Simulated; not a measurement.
# CaLa2S4 (I-42d): Sr_La, q = 0

Aim: the structure, spin and electronic states of Sr_La in CaLa2S4 (I-42d) with charge 0. The model is a cell of 56 host atoms with 1 La taken out and 1 Sr put in.

Method: plane-wave PAW DFT, PBEsol and HSE06; relaxation and single points of a defect supercell.

This is a report of a sequence of runs, with most program output left out.

In doubt: the hybrid run may have settled on a false gap or state (step 3), so the values of those runs are not to be relied on; a hybrid run on one k-point (steps 3, 4), which bears on gaps, levels and energies.

## 1. Starting point

The cell holds 56 atoms: 8 Ca, 15 La, 1 Sr and 32 S. Its edges and angles: a = 12.120 Å, b = 12.120 Å, c = 12.088 Å, α = 60.1°, β = 60.1°, γ = 59.8°. It derives from CaLa2S4 (space group I-42d). Nearest the centre at fractional (0.873, 0.252, 0.377): Sr20 at 0.00 Å, S49 at 2.88 Å, S39 at 2.88 Å, S28 at 2.89 Å, S45 at 2.89 Å, S43 at 3.01 Å, S56 at 3.01 Å, S32 at 3.09 Å.

Known beforehand: the electronic dielectric constant, (7.84, 7.84, 7.91), and the static one, (19.34, 19.34, 21.06), from a response run on this crystal (DFPT, PBEsol) at that run's own cell.

The cell's shortest repeat is 12.1 Å.

The total moment is held at 1 μB.

## 2. Relaxation, PBEsol

Each atom starts 0.05 Å or so off its site in a random direction: a symmetric start keeps its symmetry, and would miss off-centre moves and Jahn–Teller distortions. Forces are taken at one point at (¼, ¼, ¼). The electron count is odd, so at least one spin is unpaired; this run locks the moment at 1 μB.

q0_M1.relax/input.yaml reads:

```yaml
crystal:
  lattice:
    - [0.0, 8.54729057, 8.59293813]
    - [8.54729057, 0.0, 8.59293813]
    - [8.54729057, 8.54729057, 0.0]
  atoms:
    - { symbol: Ca, position: [0.0, 0.0, 0.0] }
    - { symbol: Ca, position: [0.25, 0.25, 0.25] }
    - { symbol: Ca, position: [0.5, 0.5, 0.5] }
    - { symbol: Ca, position: [0.75, 0.75, 0.75] }
    - { symbol: Ca, position: [0.125, 0.625, 0.875] }
    - { symbol: Ca, position: [0.375, 0.875, 0.125] }
    - { symbol: Ca, position: [0.625, 0.125, 0.375] }
    - { symbol: Ca, position: [0.875, 0.375, 0.625] }
[... 44 atom lines left out ...]
    - { symbol: S, position: [0.026317, 0.774242, 0.651122] }
    - { symbol: S, position: [0.276317, 0.024242, 0.901122] }
    - { symbol: S, position: [0.526317, 0.274242, 0.151122] }
    - { symbol: S, position: [0.776317, 0.524242, 0.401122] }
  supercell: [1, 1, 1]
  defects: [{ substitution: { at: 19, symbol: Sr } }]
basis:
  ecutwfc: 420
  xc_grid: 2
hamiltonian:
  xc: pbesol
kpoints:
  mp_grid: { grid: [1, 1, 1], shift: [0.25, 0.25, 0.25] }
magnetization:
  spin_polarized: true
  initial_magnetization: 1
  spin_locking: { lock_magnetization: hard }
scf:
  occupations: { method: fixed }
  max_iter: 100
output:
  forces: true
  charged_corrections:
    epsilon: [7.84, 7.84, 7.91]
    static_epsilon: [19.34, 19.34, 21.06]
    defect_position: [0.872784, 0.252216, 0.377216]
relax:
  f_tol: 0.02
  max_steps: 60
  random_displacement: { amplitude: 0.05, seed: 455 }
checkpoint:
  write: "../q0_M1.relax.run"
  compress: false
  write_wavefunctions: true
  write_every: 100000
```

The run is started by

```sh
$ dft run input.yaml --threads 4 --pin off --max-ram 17899MiB --backend cpu --events-out ev --progress --plain --runs-dir out
```

Wall time 4 min (4 threads of Arm Neoverse V2, shared host); peak memory 3.9 GiB.

Relaxation path:

```csv
step,energy less that of the first step (eV),largest force component (eV/Å)
1,0.0000,0.7410
2,0.5858,1.4308
3,-0.5139,0.0670
4,-0.5210,0.0336
5,-0.5230,0.0170
```

Relaxation step 2 was tried and not accepted.

The atoms that moved most (Å, from the sites as typed, ahead of the random displacement, the mean shift of all atoms taken out):

```csv
atom,dx,dy,dz,length
S45,0.011,-0.003,0.074,0.075
S28,0.016,0.008,-0.064,0.066
S39,-0.011,-0.061,-0.017,0.065
S49,-0.012,0.055,0.022,0.061
S32,-0.051,-0.017,-0.012,0.055
S33,-0.049,0.021,0.013,0.055
Ca2,0.009,-0.008,-0.048,0.050
S43,0.025,0.011,-0.026,0.038
```

The largest force component ends at 0.0170 eV/Å, within the tolerance of 0.02 eV/Å. The energy fell by 0.52 eV, counted from the randomly displaced start.

Neighbours of Sr20 at the end:

```csv
atom,distance (Å)
S39,2.937
S49,2.939
S28,2.954
S45,2.961
S56,3.051
S43,3.057
S32,3.129
S33,3.134
```

## 3. Relaxation, HSE06

A change of functional changes the forces, most of all where a carrier localises, so the structure is relaxed again under HSE06.

The sampling is now the zone centre alone.

q0_M1.hrelax/input.yaml reads:

```yaml
crystal:
  checkpoint: "../q0_M1.relax.run"
  host: checkpoint
basis:
  ecutwfc: 420
  xc_grid: 2
hamiltonian:
  xc: hse06
kpoints:
  mp_grid: { grid: [1, 1, 1] }
magnetization:
  spin_polarized: true
  initial_magnetization: 1
  spin_locking: { lock_magnetization: hard }
scf:
  occupations: { method: fixed }
  max_iter: 100
output:
  forces: true
  charged_corrections:
    epsilon: [7.84, 7.84, 7.91]
    static_epsilon: [19.34, 19.34, 21.06]
    defect_position: [0.872784, 0.252216, 0.377216]
relax:
  f_tol: 0.03
  max_steps: 40
  escape_saddle: false
checkpoint:
  read: "../q0_M1.relax.run"
  write: "../q0_M1.hrelax.run"
  compress: false
  write_wavefunctions: true
  write_every: 100000
```

Run time: 28 min. Hardware: 4 threads; peak memory 4.2 GiB.

Relaxation path:

```csv
step,energy less that of the first step (eV),largest force component (eV/Å)
1,0.0000,0.0733
2,-0.0182,0.0973
3,-0.0279,0.0321
4,-0.0294,0.0199
```

The atoms that moved most (Å):

```csv
atom,dx,dy,dz,length
Ca7,0.002,-0.004,0.037,0.038
Ca8,-0.003,0.001,0.030,0.030
Ca6,-0.001,0.001,0.025,0.025
Ca5,0.002,-0.004,0.024,0.024
S39,-0.004,0.017,0.011,0.021
S49,-0.002,-0.011,-0.015,0.019
Ca2,0.002,0.005,-0.017,0.018
La14,0.005,0.017,0.000,0.018
```

The largest force component ends at 0.0199 eV/Å, within the tolerance of 0.03 eV/Å. The energy fell by 0.03 eV.

Neighbours of Sr20 at the end:

```csv
atom,distance (Å)
S49,2.922
S39,2.922
S28,2.950
S45,2.951
S43,3.055
S56,3.056
S33,3.133
S32,3.134
```

## 4. Single point on the relaxed structure

The energy is taken again at one point at (¼, ¼, ¼), on the same structure. This run also reports how far each state near the gap is spread, and the spin density at the nuclei.

The sampling is now one point at (¼, ¼, ¼).

q0_M1.hybq/input.yaml reads:

```yaml
crystal:
  checkpoint: "../q0_M1.hrelax.run"
  host: checkpoint
basis:
  ecutwfc: 420
  xc_grid: 2
hamiltonian:
  xc: hse06
kpoints:
  mp_grid: { grid: [1, 1, 1], shift: [0.25, 0.25, 0.25] }
magnetization:
  spin_polarized: true
  initial_magnetization: 1
  spin_locking: { lock_magnetization: hard }
scf:
  occupations: { method: fixed }
  max_iter: 100
output:
  forces: true
  charged_corrections:
    epsilon: [7.84, 7.84, 7.91]
    static_epsilon: [19.34, 19.34, 21.06]
    defect_position: [0.872784, 0.252216, 0.377216]
  eigenvalues: true
  eigenstates: { localisation: true }
  populations: true
  efg: {}
  write_density: true
  write_potential: true
  volumetric_format: npy
checkpoint:
  read: "../q0_M1.hrelax.run"
  write: "../q0_M1.hybq.run"
  compress: false
  write_wavefunctions: false
  write_every: 100000
```

It took 25 min on 4 threads; peak memory 6.3 GiB.

Under HSE06 at one point at (¼, ¼, ¼) the largest force component on this structure is 0.04 eV/Å.

From eigenstates.tsv, first k-point; energies on the run's zero. The participation number counts the atoms that a state is spread over, of 56; bands count from 0.

```csv
spin,band,energy (eV),occupation,participation,largest share on,share
down,217,7.957,1.00,27.3,S49,0.07
down,218,7.989,1.00,24.4,S45,0.09
down,219,8.075,1.00,36.6,S44,0.05
down,220,8.206,1.00,38.4,S48,0.04
down,221,8.277,1.00,37.9,S56,0.04
down,222,8.345,1.00,22.6,S49,0.06
down,223,8.612,0.00,20.7,S45,0.07
down,224,11.545,0.00,44.7,La10,0.04
down,225,11.764,0.00,46.5,La14,0.04
down,226,11.817,0.00,39.7,La18,0.06
down,227,11.933,0.00,42.9,La22,0.04
up,218,7.941,1.00,24.9,S49,0.08
up,219,8.002,1.00,38.3,S33,0.04
up,220,8.137,1.00,38.8,S45,0.03
up,221,8.234,1.00,31.6,S27,0.05
up,222,8.238,1.00,32.2,S28,0.05
up,223,8.342,1.00,22.4,S49,0.06
up,224,11.540,0.00,44.7,La10,0.04
up,225,11.759,0.00,46.5,La14,0.04
up,226,11.813,0.00,39.5,La18,0.06
up,227,11.927,0.00,42.8,La22,0.05
up,228,11.992,0.00,42.3,La18,0.04
```

Under HSE06 at one point at (¼, ¼, ¼), the highest filled state is spin down, spread over 23 of 56 atoms, and the lowest empty one, 0.27 eV above it, is spin down, spread over 21 of 56 atoms.

Löwdin populations of the atoms near the centre, and their excess over far atoms of the same element, which can also hold differences between inequivalent host sites (the log counts sites from 0):

```csv
atom,distance from the centre (Å),electrons,excess
Sr20,0.03,8.366,-
S39,2.91,6.740,0.173
S49,2.93,6.743,0.176
S28,2.95,6.709,0.142
S45,2.96,6.708,0.142
S43,3.03,6.677,0.110
S56,3.04,6.672,0.105
S32,3.15,6.682,0.115
```

The largest moments in the atoms' spheres: S47 0.07, S45 0.07, S28 0.07, S26 0.07, S54 0.06, S41 0.06 μB.

Contact couplings A = (2/3) μ0 ge μB gN μN ρs / (2S h), for each element's most abundant magnetic isotope:

```csv
atom,isotope,distance from the centre (Å),contact spin density (e/Å³),A (MHz)
S26,33S,5.87,0.0876,4.5
S28,33S,2.95,0.0857,4.4
La23,139La,4.00,-0.0459,-4.3
La18,139La,8.53,-0.0419,-4.0
La21,139La,5.81,-0.0404,-3.8
S47,33S,5.86,0.0650,3.3
S41,33S,6.24,0.0634,3.2
S45,33S,2.96,0.0624,3.2
S42,33S,5.92,0.0577,2.9
La19,139La,7.40,-0.0310,-2.9
```

Spin density in the ac plane at fractional y = 0.252, through the centre, with atoms of Ca and La and Sr and S within 0.45 Å of it.

Ten even steps from '0' (-0.05 × 1e-2 e/Å³) to '9' (2.54 × 1e-2 e/Å³), each cell a mean:
```
0000000000000000000000000000000000
0000000000000000000000011000000000
0000000000000000000000010000000000
1011000000000000000000000001100023
7211000000000000000000000001100026
6620000000000000000000000000000003
1210000000000000000011000000000000
0000000000000000000025410000000000
0000000000000000000015861000000000
0000000000000000000001342000000000
0000000000000000000000001000000000
0000000000000000000000000000000000
0000000000000000000000000000000000
0000000000000000000000000000000000
0000000000000000000000000000000000
0000000000000000000000000000000000
0000000000000000000000000000000000
0000000000000013321000000000000000
0000000000000026983000000000000000
0000000000000013762000000000000000
0000000000000000000331000000000000
0000000000000000001563100000000000
0000000000000000000121000000000000
0000000000000000000000000000000000
```
Columns run along a (12.1 Å), rows up along c (12.1 Å). Atoms in or near the plane, at fractional coordinates: Ca at (0.25, 0.25), La at (0.13, 0.01), Sr at (0.87, 0.38), S at (0.02, 0.80), S at (0.40, 0.53), S at (0.67, 0.65), S at (0.53, 0.15).

Electrostatic potential energy in the ac plane at fractional y = 0.252, through the centre, with atoms of Ca and La and Sr and S within 0.45 Å of it. With pseudopotentials it is smooth inside the atoms' cores, unlike the true potential.

Values in eV, 13 rows by 16 columns, each cell a mean:
```
  8 -14 -27 -16   9  11   8   8   4   8  11   8   8   8  10  12
 -6   7   4   4  10  12  12  10   5   5  10   2  -2  10  12   0
-25 -14  11  12  12  11   9  10  10  10  11  12   9  11  12  -1
  4   0  10  12  13  12   7   4   8   5 -12   2  12  10   9  11
 11  10   7   7  11  10   8   7   8   8 -18 -24   6  11   8   8
 11  12   7   3   7   2 -20  -3  11  13  10   2   8  12  12  10
  8  12  12   9   9  10  -5  -9  10  13  13  12   7   4   9  11
 12  12  12  11  12  13  13  11  10  11  13  12  -1 -31 -22   5
 10  11   4  -7   4  12  13  12   9   7  10  12   8 -17 -32 -10
 11  12   2 -29 -28   3  12   8   7  10  10  12  13  10   4   5
 11  11  11  -1 -16   0  10  -6 -24  -5  11  11  12  11  11  11
  1  -8   3  10  10  10  12   9 -11 -14   9   8   6   8   9  10
 -6 -29 -23  -3  11   9  10  11  10  11  12   9   2   4  10  11
```
Columns run along a (12.1 Å; values clipped at the 3rd and 97th percentile), rows up along c (12.1 Å). Atoms in or near the plane, at fractional coordinates: Ca at (0.25, 0.25), La at (0.13, 0.01), Sr at (0.87, 0.38), S at (0.02, 0.80), S at (0.40, 0.53), S at (0.67, 0.65), S at (0.53, 0.15).

Valence density in the ac plane at fractional y = 0.252, through the centre, with atoms of Ca and La and Sr and S within 0.45 Å of it. It is the smooth field of the valence electrons, not physical close to the nuclei.

Values in e/Å³, 13 rows by 16 columns, each cell a mean:
```
0.2 0.9 1.4 0.9 0.2 0.3 0.4 0.3 0.2 0.1 0.2 0.4 0.3 0.2 0.1 0.1
0.7 0.3 0.3 0.2 0.1 0.1 0.1 0.1 0.2 0.2 0.2 0.6 0.7 0.3 0.2 0.6
0.9 0.9 0.2 0.0 0.1 0.1 0.2 0.1 0.1 0.2 0.2 0.2 0.4 0.2 0.1 0.6
0.5 0.7 0.3 0.1 0.0 0.1 0.2 0.2 0.2 0.5 0.9 0.5 0.1 0.1 0.1 0.1
0.1 0.1 0.2 0.1 0.1 0.3 0.3 0.2 0.1 0.3 0.9 1.0 0.5 0.1 0.1 0.1
0.2 0.1 0.2 0.3 0.2 0.6 1.0 0.7 0.2 0.1 0.3 0.6 0.4 0.1 0.1 0.2
0.4 0.2 0.1 0.2 0.1 0.2 0.7 0.9 0.3 0.1 0.0 0.1 0.2 0.3 0.1 0.3
0.2 0.2 0.1 0.1 0.1 0.0 0.1 0.2 0.2 0.1 0.1 0.1 0.5 2.1 1.6 0.3
0.1 0.1 0.3 0.9 0.3 0.0 0.0 0.1 0.1 0.1 0.1 0.1 0.2 1.3 2.2 0.9
0.1 0.1 0.4 4.0 3.9 0.3 0.1 0.4 0.4 0.1 0.1 0.1 0.1 0.1 0.3 0.2
0.1 0.1 0.1 0.6 1.8 0.4 0.1 0.7 0.9 0.7 0.1 0.1 0.2 0.3 0.2 0.1
0.3 0.6 0.3 0.1 0.1 0.1 0.1 0.3 0.8 0.9 0.3 0.1 0.2 0.4 0.4 0.2
0.6 1.5 1.4 0.5 0.2 0.4 0.3 0.1 0.2 0.2 0.2 0.1 0.3 0.3 0.2 0.1
```
Columns run along a (12.1 Å), rows up along c (12.1 Å). Atoms in or near the plane, at fractional coordinates: Ca at (0.25, 0.25), La at (0.13, 0.01), Sr at (0.87, 0.38), S at (0.02, 0.80), S at (0.40, 0.53), S at (0.67, 0.65), S at (0.53, 0.15).

## 5. Outcome

```
charge                                                                 : 0
total moment                                                           : 1.00 μB, locked in the input
energy gained in the first finished relaxation of this state as set up : 0.52 eV, from the randomly displaced start
largest displacement from the ideal sites (HSE06)                      : 0.07 Å, counted against the far atoms
neighbours of Sr20 (HSE06)                                             : S 2.92, S 2.92, S 2.95, S 2.95, S 3.05, S 3.06 Å
move of Sr20 off its site                                              : 0.02 Å
highest filled state at the first k-point                              : spin down, spread over 23 of 56 atoms
lowest empty state at the first k-point                                : 0.27 eV above it, spin down, spread over 21 of 56 atoms
largest moment in an atom's sphere                                     : 0.07 μB on S47, 5.9 Å from the centre; 3 others come within a tenth of that
```

In words: At charge 0 the cell relaxes by 0.52 eV from its start (a figure that depends in part on that start) in its first finished relaxation; after the last one (HSE06) atoms stand up to 0.07 Å from the ideal sites; at the first k-point the highest filled state is spread over 23 of 56 atoms and the lowest empty one lies 0.27 eV above it. The energy fell by 0.523 eV from the randomly displaced start; against the sites as typed, S45 ends farthest off, by 0.07 Å, once the mean shift is taken out. Under HSE06, from the first step to the last the energy fell by 0.029 eV, and the largest move was 0.038 Å (Ca7). Under HSE06 the spin or a carrier reads as spread out; as far as it is, those hyperfine couplings shrink as the cell grows and aren't those of a centre alone. What this leaves open: one k-point off the zone centre stands for the whole zone; spin–orbit coupling, which can matter with heavy atoms, is left out.

[Logs are printed without paths, hosts, clocks, repeated set-up lines and the standing remarks that a program may print on its own settings, such as how far it seeks lower states.]

[Hosts, paths, dates, database ids (printed as entryN), source tags and the programs' standing remarks are cut or masked in the printed files.]

[A defect's name tells the site on which it was built; relaxed atoms can leave that site.]

[For some hosts the program warned that the k-mesh of the response run may be too coarse for force constants and the static dielectric constant; such warnings are not shown here.]
